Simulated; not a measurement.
# BeS: B_T against temperature, fitted and tested on a withheld row

The database entry behind the starting cell differs from later determinations by our own check (0.1 to 0.3 % short, probably kX units), so it need not match the best structure at ambient conditions.

System: BeS, 1 Be and 1 S in the cell, space group F-43m. Cell as run: a = 3.405, b = 3.405, c = 3.405 Å, angles 60.0, 60.0, 60.0°, 2 atoms. From the study “BeS (F-43m): thermal expansion from first principles”.

Method: DFT PBE+D3(BJ), scalar-relativistic, plane waves, PAW. Settings shared by all rows: cutoff 487.2 eV, 8×8×8 k-mesh, fixed occupations, menu sort level, 4×4×4 q-mesh. The program's warnings: phonon interpolation lacks quadrupole term and thermal expansion settings.

Quasi-harmonic; a, b, c are the run's own cell vectors.

Computed values, one withheld:

```csv
temperature (K),B_T (GPa)
0,97.54
50,97.53
100,97.47
150,97.28
200,96.95
250,96.53
298.15,96.06
300,96.05
350,95.52
400,94.98
450,94.42
500,93.85
550,93.28
600,92.69
650,92.10
700,91.51
750,90.91
800,?
```

Fit the rows given and predict the B_T at temperature = 800 K.

**Law.** Once most modes are excited, both the growth of the volume and the vibrations' own part of the curvature go almost in proportion to T, so B_T is close to a straight line. Only rows from 300 K up are used. In symbols, B_T = c0 + c1 τ, τ = T/100 K, with B_T in GPa.

**Fit.** Least squares on 10 rows: the means are 5.25 for τ and 93.531 for the value; the sums about the means are Sxx = 20.625 and Sxy = -23.6225. So c1 = Sxy/Sxx = -1.1453 and c0 = 93.531 − c1 × 5.25 = 99.544.

```csv
temperature (K),τ,computed,fit,computed − fit
300,3,96.05,96.108,-0.058
350,3.5,95.52,95.535,-0.015
400,4,94.98,94.963,0.017
450,4.5,94.42,94.390,0.030
500,5,93.85,93.817,0.032
550,5.5,93.28,93.245,0.035
600,6,92.69,92.672,0.018
650,6.5,92.10,92.100,0.000
700,7,91.51,91.527,-0.017
750,7.5,90.91,90.954,-0.044
```

The modulus falls by 1.15 GPa for each 100 K, 1.2 % of its value at 300 K.

**Prediction.** At temperature = 800 K, τ = 8, so the law predicts 90.382 GPa. The computed value is 90.31 GPa, 0.072 below the prediction (0.1 % of it). The row lies beyond the fitted rows, so this is an extrapolation. The miss is 2.3 times the rms residual of the fit, 0.031.

Measured cost: 2 min on 4 threads of Arm Neoverse V2, shared host (DFPT phonons and thermal expansion, PBE+D3(BJ), BeS, 2 atoms, k-mesh 8×8×8, cutoff 487.2 eV, q-mesh 4×4×4).

[Logs are printed without paths, hosts, clocks, repeated set-up lines and the standing remarks that a program may print on its own settings, such as how far it seeks lower states.]

[Hosts, paths, dates, database ids (printed as entryN), source tags and the programs' standing remarks are cut or masked in the printed files.]

[A step with changed settings may run another functional than the one named; its input shows which.]

[Pressures of single members of a volume series are the stress at the run's cutoff; with an incomplete basis they can lie off −dE/dV of the same runs, and they are not shown converged.]
